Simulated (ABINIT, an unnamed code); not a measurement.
# InP: heat capacity C_V against temperature, fitted and tested on a withheld row

The database entry behind the starting cell differs from later determinations by our own check (0.1 to 0.3 % short, probably kX units), so it need not match the best structure at ambient conditions.

System: InP, 1 In and 1 P in the cell, space group F-43m. Cell as run: a = 4.050, b = 4.050, c = 4.050 Å, angles 60.0, 60.0, 60.0°, 2 atoms. From the study “InP (F-43m): from the cell to the phonon bands”.

Method: DFT LDA, scalar-relativistic, plane waves, HGH norm-conserving pseudopotentials (ABINIT 10.8.3). Settings shared by all rows: cutoff 24 Ha, 12×12×12 k-mesh, nonlocal form spherical harmonics, fixed occupations, 4×4×4 q-mesh, DOS mesh 14×14×14. These are harmonic frequencies at zero temperature: anharmonic shifts and linewidths and thermal expansion are left out. The HGH files keep few electrons and have no core correction, which is cheap but rough for In.

Harmonic thermodynamic functions per atom, summed over the density of states scaled to three modes an atom; melting is ignored.

Computed values, one withheld:

| temperature (K) | heat capacity C_V (J/mol-atom/K) |
| --- | --- |
| 0 | 0.00 |
| 50 | 6.92 |
| 100 | 13.03 |
| 200 | 19.96 |
| 300 | 22.44 |
| 400 | 23.47 |
| 500 | 23.98 |
| 600 | ? |
| 700 | 24.44 |
| 800 | 24.56 |
| 900 | 24.64 |
| 1000 | 24.70 |

What heat capacity C_V should the row at temperature = 600 K hold? Fit a suitable law to the other rows.

**Law.** At high temperature the harmonic heat capacity approaches 3R as C_V = 3R (1 − Θ²/20T² + b/T⁴), a parabola in 1/T², with Θ the second-moment Debye temperature. Only rows above 0.85 × 3R are used. In symbols, C_V = c0 + c1 w + c2 w², w = 10⁴/T², with heat capacity C_V in J/mol-atom/K.

**Fit.** Least squares on 7 rows gives c0 = 24.9454, c1 = -25.0258 and c2 = 22.3229.

| temperature (K) | w | computed | fit | computed − fit |
| --- | --- | --- | --- | --- |
| 300 | 0.11111 | 22.44 | 22.440 | 0.000 |
| 400 | 0.0625 | 23.47 | 23.468 | 0.002 |
| 500 | 0.04 | 23.98 | 23.980 | 0.000 |
| 700 | 0.020408 | 24.44 | 24.444 | -0.004 |
| 800 | 0.015625 | 24.56 | 24.560 | 0.000 |
| 900 | 0.012346 | 24.64 | 24.640 | 0.000 |
| 1000 | 0.01 | 24.70 | 24.697 | 0.003 |

The intercept, 24.95, stands against 3R = 24.94 J/(mol K). From the linear term, Θ = √(−20 × 10⁴ c1 / c0) = 448 K.

**Prediction.** At temperature = 600 K, w = 0.027778, so the law predicts 24.267 J/mol-atom/K. The computed value is 24.26 J/mol-atom/K, within one unit of its last digit of the prediction. The row lies between fitted rows, so this is an interpolation. The miss is of the size of the rounding of the printed values.

Wall times in the study that this comes from, which may hold more runs than are used here (ABINIT, LDA, InP, 2 atoms, k-mesh 12×12×12, cutoff 24 Ha), on shared hosts:

| run | q-mesh | hardware | wall time |
| --- | --- | --- | --- |
| single point | – | 4 MPI ranks of Arm Neoverse V1 | 5.4 s |
| phonons by linear response | 4×4×4 | 4 MPI ranks of Arm Neoverse V1 | 52 min |
| phonon density of states | 4×4×4 | 1 thread of Arm Neoverse V1 | 2.4 s |

Each time is that of one step. Some steps read the files of earlier runs, which need not all be listed here.

[Hosts, paths, dates, database ids (printed as entryN), source tags and the programs' standing remarks are cut or masked in the printed files.]
